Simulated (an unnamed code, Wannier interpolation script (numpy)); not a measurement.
## ZrN: cost and accuracy of the Hall conductivities

Cheaper and tighter settings are run for ZrN. Which results move, and what do they cost?

Program: the unnamed code. Level of theory: PBE, plane waves, spinors with spin–orbit coupling; Wannier interpolation. Results are calculated unless marked as measured.

This is a report of a sequence of runs, with most program output left out.

The database entry behind the starting cell differs from later determinations by our own check (an axis about 0.5 % long against later determinations), so it need not match the best structure at ambient conditions.

**1. Starting point**

Symmetry: Fm-3m, No. 225, cubic system. The conventional cell has a = 4.600 Å, b = 4.600 Å, c = 4.600 Å, α = 90.00°, β = 90.00°, γ = 90.00°. Nearest to Zr lie 6 N at 2.30 Å. Nearest to N lie 6 Zr at 2.30 Å. Farther neighbours and most contacts between anions are not listed.

The cell is taken from the Crystallography Open Database. 

**2. The state with spin–orbit coupling, the unnamed code**

Without spin–orbit coupling the spin Hall conductivity of a non-magnetic crystal vanishes, so the run uses two-component states. It also sets the energy scale for the windows of the Wannier step. A path through the zone is solved too, as a test for the model.

input.yaml reads:

```yaml
crystal:
  lattice:
    - [0.0, 2.3, 2.3]
    - [2.3, 0.0, 2.3]
    - [2.3, 2.3, 0.0]
  atoms:
    - { symbol: Zr, position: [0.5, 0.5, 0.5] }
    - { symbol: "N", position: [0.0, 0.0, 0.0] }
kpoints:
  mp_grid: { grid: [6, 6, 6] }
  band_path:
    path:
      - [0.0, 0.0, 0.0]
      - [0.5, 0.0, 0.5]
      - [0.625, 0.25, 0.625]
      - [0.375, 0.375, 0.75]
      - [0.0, 0.0, 0.0]
      - [0.5, 0.5, 0.5]
    npoints: 15
scf:
  occupations: { method: fermi_dirac, width: 0.05 }
  n_extra_bands: 13
  max_iter: 120
hamiltonian:
  xc: pbe
magnetization:
  noncollinear: true
  spin_orbit: true
output:
  write_bands: true
  eigenvalues: true
checkpoint:
  write: ck
```

Command:

```bash
dft run input.yaml --threads 2 --pin off --max-ram 5120MiB --backend cpu --events-out ev --progress --plain --runs-dir out
```

Run time: 7.2 s. Hardware: 2 threads of Arm Neoverse N1, shared host; peak memory 0.35 GiB.

Read from the output:

```
Fermi energy : 17.66 eV
```

The run, held to time reversal, converged; its Fermi energy lies at 17.66 eV on this program's zero.

**3. The Wannier set**

The dense sums are done on a tight-binding model made from this coarse mesh. The frozen window covers the Fermi energy, where the model has to be best; the outer window reaches high to give the trial orbitals states to project on.

Trial orbitals: Zr 5s, Zr 4d, N 2s and N 2p (20 spinor functions). The windows are counted from the Fermi energy of the run before: outer to 15.8 eV above it, frozen to 2.0 eV.

input.yaml, the sections that differ from step 2:

```yaml
kpoints:
  mp_grid: { grid: [6, 6, 6] }
checkpoint:
  read: ck
output:
  wannier:
    kmesh: [4, 4, 4]
    projections:
      - { species: Zr, l: s, shell: 5 }
      - { species: Zr, l: d, shell: 4 }
      - { species: "N", l: s, shell: 2 }
      - { species: "N", l: p, shell: 2 }
    seedname: w
    disentanglement:
      window: [1.12, 33.42]
      frozen_window: [1.12, 19.66]
      conv_tol: 1.0e-07
      mix: 1.0
    minimise: true
    conv_tol: 1.0e-05
    max_iter: 1500
    write_tb: true
# crystal, scf, hamiltonian, magnetization: as in step 2
```

Run time: 9 s. Hardware: 2 threads; peak memory 0.37 GiB; 16 s of CPU time.

This step gave:

```
gauge-invariant spread                         : 18.59 Å²
total spread                                   : 21.01 Å²
line searches of the spread                    : 31
subspace iterations                            : 21
mean miss of frozen states between mesh points : 0.008538 eV
```

**4. Sums over the zone**

Now the model is summed over the zone. Several meshes show the convergence; the finer ones use the symmetry of the state to skip equivalent points.

A script picks the subspace from the projections, lowers the spread by a short descent, and takes spin and orbital operators from the orthonormalised projections. Pairs of states closer than 0.02 eV are damped in the spin and orbital sums (the key broadening serves the optics alone). Meshes are rounded to multiples of the Wannier mesh, and the results are averaged over the point group, which imposes its zeros and equalities. The tops of the windows are set anew from the energies on the Wannier mesh. 

berry.in reads:

```
seed = w
model = projections
fermi_energy = 17.66059
temperature = 300
threads = 2
electrons = 9
meshes = 36 36 36  80 80 80  120 120 120
reduce_mesh = true
outer_window = 1.12 30.17
frozen_window = 1.12 19.66
subspace_iterations = 15
spread_steps = 150
start = atomic
broadening = 0.2
bands_file = bands.tsv
path = 0 0 0  0.5 0 0.5  0.625 0.25 0.625  0.375 0.375 0.75  0 0 0  0.5 0.5 0.5
check_window = 1.5
```

Command:

```bash
python berry.py berry.in
```

Elapsed: 99 s, on 2 threads; peak memory 0.18 GiB.

Counting electrons on the dense mesh moves the Fermi energy by -156 meV from the typed one; the mesh and smearing of the self-consistent run and the miss of the model all enter. All sums of the script use the moved value.

The model follows the run's bands within 1.5 eV of the Fermi energy to 31 meV r.m.s. and 114 meV at worst, inside the 50 and 400 meV that were set as limits.

On the meshes from coarse to fine the spin Hall component z:xy at 300 K reads -27, -27 and -28 (hbar/e) S/cm. The value is small, and the last step changes it by about 0.9.

T = 300 K, mesh [120, 120, 120]. The spin Hall conductivity, z:xy = x:yz = y:zx by shift of the Fermi energy, zero at the neutral filling:

```
shift of the Fermi energy (eV)  spin Hall conductivity, z:xy = x:yz = y:zx ((hbar/e) S/cm)
                         -1.50                                                       -11.9
                         -1.40                                                       -12.5
                         -1.30                                                       -15.7
                         -1.20                                                       -19.7
                         -1.10                                                       -24.9
                         -1.00                                                       -25.7
                         -0.90                                                       -23.4
                         -0.80                                                       -18.9
                         -0.65                                                       -15.6
                         -0.55                                                       -15.2
                         -0.45                                                       -17.8
                         -0.35                                                         -33
                         -0.25                                                       -43.5
                         -0.15                                                       -37.9
                         -0.05                                                       -29.8
                          0.00                                                       -27.8
                          0.05                                                       -25.8
                          0.15                                                       -31.2
                          0.25                                                         -44
                          0.35                                                       -51.1
                          0.45                                                         -56
                          0.55                                                       -57.2
                          0.65                                                       -57.3
                          0.80                                                       -62.4
                          0.90                                                       -66.9
                          1.00                                                       -67.2
                          1.10                                                       -83.1
                          1.20                                                       -98.6
                          1.30                                                        -101
                          1.40                                                       -87.5
                          1.50                                                       -82.2
```

**5. SCF on spinors, the unnamed code**

The chain is run anew with the self-consistent mesh, the Wannier mesh and the top of the frozen window raised together, so their effects aren't told apart.

input.yaml, the sections that differ from step 3:

```yaml
kpoints:
  mp_grid: { grid: [8, 8, 8] }
  band_path:
    path:
      - [0.0, 0.0, 0.0]
      - [0.5, 0.0, 0.5]
      - [0.625, 0.25, 0.625]
      - [0.375, 0.375, 0.75]
      - [0.0, 0.0, 0.0]
      - [0.5, 0.5, 0.5]
    npoints: 15
output:
  write_bands: true
  eigenvalues: true
checkpoint:
  write: ck
# crystal, scf, hamiltonian, magnetization: as in step 3
```

Command:

```bash
dft run input.yaml --threads 2 --pin off --max-ram 5120MiB --backend cpu --events-out ev --progress --plain --runs-dir out
```

The job ended after 8.4 s (2 threads; peak memory 0.38 GiB; 16 s of CPU time).

This step gave:

* Fermi energy: 17.50 eV

The run, held to time reversal, converged; its Fermi energy lies at 17.50 eV on this program's zero.

Against the run before, the free energy moves by 24 meV an atom.

**6. Wannier functions**

The Wannier step is made anew for this run.

Trial orbitals: Zr 5s, Zr 4d, N 2s and N 2p (20 spinor functions). The windows are counted from the Fermi energy of the run before: outer to 16.3 eV above it, frozen to 2.4 eV.

input.yaml, the sections that differ from step 5:

```yaml
kpoints:
  mp_grid: { grid: [8, 8, 8] }
checkpoint:
  read: ck
output:
  wannier:
    kmesh: [5, 5, 5]
    projections:
      - { species: Zr, l: s, shell: 5 }
      - { species: Zr, l: d, shell: 4 }
      - { species: "N", l: s, shell: 2 }
      - { species: "N", l: p, shell: 2 }
    seedname: w
    disentanglement: { window: [1.12, 33.82], frozen_window: [1.12, 19.93] }
# crystal, scf, hamiltonian, magnetization: as in step 5
```

Wall time 9.1 s (2 threads); peak memory 0.43 GiB; 17 s of CPU time.

The run wrote the overlaps, projections and energies for the next step.

**7. Sums over the zone**

The script again builds its own model from the overlaps and sums it.

berry.in reads:

```
seed = w
model = projections
fermi_energy = 17.49815
temperature = 300
threads = 2
electrons = 9
meshes = 35 35 35  80 80 80  120 120 120
reduce_mesh = true
outer_window = 1.12 30.77
frozen_window = 1.12 20.18
subspace_iterations = 15
spread_steps = 150
start = atomic
broadening = 0.05
bands_file = bands.tsv
path = 0 0 0  0.5 0 0.5  0.625 0.25 0.625  0.375 0.375 0.75  0 0 0  0.5 0.5 0.5
check_window = 1.5
```

Command:

```bash
python berry.py berry.in
```

Wall time 91 s (2 threads); peak memory 0.23 GiB; 2.9 min of CPU time.

The model follows the run's bands within 1.5 eV of the Fermi energy to 33 meV r.m.s. and 107 meV at worst, inside the 50 and 400 meV that were set as limits.

On the meshes from coarse to fine the spin Hall component z:xy at 300 K reads -70, -100 and -85 (hbar/e) S/cm. The last step changes it by about 19 %, so the sum is not converged.

**8. The state with spin–orbit coupling, the unnamed code**

input.yaml, the sections that differ from step 6:

```yaml
kpoints:
  mp_grid: { grid: [10, 10, 10] }
  band_path:
    path:
      - [0.0, 0.0, 0.0]
      - [0.5, 0.0, 0.5]
      - [0.625, 0.25, 0.625]
      - [0.375, 0.375, 0.75]
      - [0.0, 0.0, 0.0]
      - [0.5, 0.5, 0.5]
    npoints: 15
output:
  write_bands: true
  eigenvalues: true
checkpoint:
  write: ck
# crystal, scf, hamiltonian, magnetization: as in step 6
```

Command:

```bash
dft run input.yaml --threads 2 --pin off --max-ram 5120MiB --backend cpu --events-out ev --progress --plain --runs-dir out
```

Wall time 10 s (2 threads); peak memory 0.4 GiB.

Read from the output:

```yaml
fermi_energy: 17.53 eV
```

The run, held to time reversal, converged; its Fermi energy lies at 17.53 eV on this program's zero.

Against the run before, the free energy moves by -7.0 meV an atom.

**9. The Wannier set**

Trial orbitals: Zr 5s, Zr 4d, N 2s and N 2p (20 spinor functions). The windows are counted from the Fermi energy of the run before: outer to 16.0 eV above it, frozen to 2.4 eV.

input.yaml, the sections that differ from step 8:

```yaml
kpoints:
  mp_grid: { grid: [10, 10, 10] }
checkpoint:
  read: ck
output:
  wannier:
    kmesh: [6, 6, 6]
    projections:
      - { species: Zr, l: s, shell: 5 }
      - { species: Zr, l: d, shell: 4 }
      - { species: "N", l: s, shell: 2 }
      - { species: "N", l: p, shell: 2 }
    seedname: w
    disentanglement: { window: [1.1, 33.52], frozen_window: [1.1, 19.93] }
# crystal, scf, hamiltonian, magnetization: as in step 8
```

It took 15 s on 2 threads; peak memory 0.53 GiB; 27 s of CPU time.

The run wrote the overlaps, projections and energies for the next step.

**10. Sums over the zone**

berry.in reads:

```
seed = w
model = projections
fermi_energy = 17.53467
temperature = 300
threads = 2
electrons = 9
meshes = 36 36 36  78 78 78  120 120 120
reduce_mesh = true
outer_window = 1.1 33.21
frozen_window = 1.1 20.18
subspace_iterations = 15
spread_steps = 150
start = atomic
broadening = 0.05
bands_file = bands.tsv
path = 0 0 0  0.5 0 0.5  0.625 0.25 0.625  0.375 0.375 0.75  0 0 0  0.5 0.5 0.5
check_window = 1.5
```

Command:

```bash
python berry.py berry.in
```

The job ended after 1.7 min (2 threads; peak memory 0.32 GiB; 3.3 min of CPU time).

Counting electrons on the dense mesh moves the Fermi energy by -53 meV from the typed one; the mesh and smearing of the self-consistent run and the miss of the model all enter. All sums of the script use the moved value.

The model follows the run's bands within 1.5 eV of the Fermi energy to 37 meV r.m.s. and 200 meV at worst, inside the 50 and 400 meV that were set as limits.

On the meshes from coarse to fine the spin Hall component z:xy at 300 K reads -64, -86 and -72 (hbar/e) S/cm. The last step changes it by about 20 %, so the sum is not converged.

**11. Trends**

```
                                run  spin Hall conductivity ((hbar/e) S/cm)  miss along the path near the Fermi energy, r.m.s. (eV)  core-minutes
   420 eV, SCF 6×6×6, Wannier 4×4×4                                     -28                                                  0.0305           3.8
   420 eV, SCF 8×8×8, Wannier 5×5×5                                     -85                                                  0.0334           3.6
420 eV, SCF 10×10×10, Wannier 6×6×6                                     -72                                                  0.0365           4.2
```

The runs together, line z:xy. The spin Hall conductivity, z:xy by shift of the Fermi energy, zero at the neutral filling; values in (hbar/e) S/cm:

| shift of the Fermi energy (eV) | 420 eV, SCF 6×6×6, Wannier 4×4×4 | 420 eV, SCF 8×8×8, Wannier 5×5×5 | 420 eV, SCF 10×10×10, Wannier 6×6×6 |
| --- | --- | --- | --- |
| -1.50 | -11.9 | -12.9 | -12.7 |
| -1.40 | -12.5 | -12.5 | -12.3 |
| -1.35 | -14.2 | -12.3 | -12.2 |
| -1.25 | -17.3 | -12.1 | -11.9 |
| -1.20 | -19.7 | -12 | -11.9 |
| -1.10 | -24.9 | -11.9 | -11.7 |
| -1.00 | -25.7 | -11.8 | -11.7 |
| -0.95 | -25 | -11.8 | -11.7 |
| -0.85 | -21.2 | -11.9 | -11.8 |
| -0.75 | -17 | -12.1 | -12 |
| -0.70 | -16 | -12.2 | -12.1 |
| -0.60 | -15.1 | -12.5 | -12.3 |
| -0.55 | -15.2 | -12.5 | -12.5 |
| -0.45 | -17.8 | -9.3 | -11.7 |
| -0.35 | -33 | 9 | -1.1 |
| -0.30 | -41.4 | 10.8 | 4.1 |
| -0.20 | -41.2 | -12.3 | -6.1 |
| -0.10 | -33.2 | -50.4 | -36.2 |
| -0.05 | -29.8 | -69.1 | -54.5 |
| 0.00 | -27.8 | -84.7 | -72.1 |
| 0.05 | -25.8 | -95.8 | -86.5 |
| 0.10 | -27.1 | -102 | -96.3 |
| 0.20 | -36.8 | -106 | -103 |
| 0.30 | -48.4 | -105 | -103 |
| 0.35 | -51.1 | -103 | -101 |
| 0.45 | -56 | -99.3 | -93.9 |
| 0.55 | -57.2 | -95.9 | -83.1 |
| 0.60 | -55.7 | -93.9 | -76.3 |
| 0.70 | -59 | -88.6 | -60.2 |
| 0.75 | -60.6 | -83.3 | -53.1 |
| 0.85 | -64.2 | -69.6 | -40.7 |
| 0.95 | -67 | -56.7 | -34.9 |
| 1.00 | -67.2 | -55.3 | -39 |
| 1.10 | -83.1 | -73 | -55.9 |
| 1.20 | -98.6 | -82.3 | -66.9 |
| 1.25 | -102 | -87.2 | -64.1 |
| 1.35 | -94.7 | -86.6 | -64.8 |
| 1.40 | -87.5 | -87.4 | -62.2 |
| 1.50 | -82.2 | -92.1 | -61 |

**12. Summary of results**

```
spin Hall conductivity z:xy, 420 eV, SCF 6×6×6, Wannier 4×4×4    : -28 (hbar/e) S/cm, in doubt
spin Hall conductivity z:xy, 420 eV, SCF 8×8×8, Wannier 5×5×5    : -85 (hbar/e) S/cm, in doubt
spin Hall conductivity z:xy, 420 eV, SCF 10×10×10, Wannier 6×6×6 : -72 (hbar/e) S/cm, in doubt
```

What this shows: From the first to the last of the runs compared the spin Hall conductivity goes from -28 to -72 (hbar/e) S/cm, at 1.1 times the cost; the last two runs differ by about 13, less than the last mesh step of their own sums (16), so at the Fermi energy no effect of these settings is shown. In doubt for 420 eV, SCF 6×6×6, Wannier 4×4×4: the spin Hall value (on the coarsest mesh the averaging over the point group removed a part that isn't small against it; a trial orbital is missing at some k-point). In doubt for 420 eV, SCF 8×8×8, Wannier 5×5×5: the spin Hall value (not converged in the mesh). In doubt for 420 eV, SCF 10×10×10, Wannier 6×6×6: the spin Hall value (not converged in the mesh). Some of the Wannier steps also ran the program's own minimisation, which adds to their cost and isn't used in the sums. Only the intrinsic part is computed; wherever there are carriers, scattering adds side-jump and skew parts of either sign.

[Logs and program files are shortened in this print: banners, set-up blocks, solver, clock and traceback lines can be left out without a mark of their own.]

[Logs are printed without paths, hosts, clocks, repeated set-up lines and the standing remarks that a program may print on its own settings, such as how far it seeks lower states.]

[Hosts, paths, dates, database ids (printed as entryN), source tags and the programs' standing remarks are cut or masked in the printed files.]

[Where a cell is said to come from a database of computed structures, the database is the Materials Project.]

[Lattice constants of own cells that a recipe calls measured were typed without a cited source.]
